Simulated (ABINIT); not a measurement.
Two runs on LiH (Fm-3m).

The database entry behind the starting cell differs from later determinations by our own check (the deuteride, about 0.2 % short), so it need not match the best structure at ambient conditions.

Symmetry: Fm-3m, No. 225, cubic system. The conventional cell has a = 4.074 Å, b = 4.074 Å, c = 4.074 Å, α = 90.00°, β = 90.00°, γ = 90.00°. Li has 6 H at 2.04 Å nearest. H has 6 Li at 2.04 Å nearest. Farther neighbours are not listed.

```xyz
2
Lattice="0.0000 2.0368 2.0368 2.0368 0.0000 2.0368 2.0368 2.0368 0.0000" Properties=species:S:1:pos:R:3 pbc="T T T"
Li    0.0000    0.0000    0.0000
H     2.0368    2.0368    2.0368
```

The cell and positions come from the Crystallography Open Database and are kept as given unless a step says otherwise.

The first (ABINIT, G0W0 on PBE, norm-conserving files, 6×6×6 mesh, 29 bands, screening to 108.8 eV, Godby-Needs plasmon pole) moved the gap on the mesh from 3.02 eV to 4.83 eV.

What gap does the second give (ABINIT, self-consistent COHSEX on PBE, norm-conserving files, 6×6×6 mesh, 29 bands, screening to 108.8 eV, static, carried to self-consistency)?

7.50 eV, that is +2.67 eV from the first. The static self-energy lacks the factor Z, and iterating it weakens the screening, so it overshoots.

In the updated screening the q = 0 part is built from Kohn-Sham bands under a rigid shift, the other q from the quasiparticle levels.

Measured cost of this study's runs, whether or not they are used above (ABINIT, PBE, LiH, 2 atoms, cutoff 33 Ha), all on 4 MPI ranks of Arm Neoverse V1, shared host:

| run | k-mesh | bands | screening cutoff | frequencies | runs | wall time |
| --- | --- | --- | --- | --- | --- | --- |
| SCF | 8×8×8 | – | – | – | 1 | 2.8 s |
| states at fixed density | 6×6×6 | 37 | – | – | 1 | 6.5 s |
| screening | 6×6×6 | 29 | 4 Ha | plasmon pole | 1 | 3.2 s |
| G0W0 self-energy | 6×6×6 | 29 | 4 Ha | plasmon pole | 1 | 2.1 s |
| self-consistent COHSEX self-energy, one cycle | 6×6×6 | 29 | 4 Ha | – | 5 | 62 to 64 s each |
| screening, one cycle | 6×6×6 | 29 | 4 Ha | – | 8 | 1.6 to 3.2 s each |

Each time is that of one step. Some steps read the files of earlier runs, which need not all be listed here.

[Paths, hosts, dates, memory and timing lines, banners, echoed tables and standing remarks are left out of the program output.]

[Logs are printed without paths, hosts, clocks, repeated set-up lines and the standing remarks that a program may print on its own settings, such as how far it seeks lower states.]

[Runs of the session that timed out or met a known fault of the program may be left out.]

[Hosts, paths, dates, database ids (printed as entryN), source tags and the programs' standing remarks are cut or masked in the printed files.]

[G0W0 gaps are taken among the corrected bands and points alone; a level outside them can change the order at an edge.]

[Where the unnamed code stands beside ABINIT at settings called matched, ABINIT's density can come from a denser mesh and the files from another edition; pairs whose starting gaps differed by over 0.03 eV were left out, so agreement reads better than it is.]
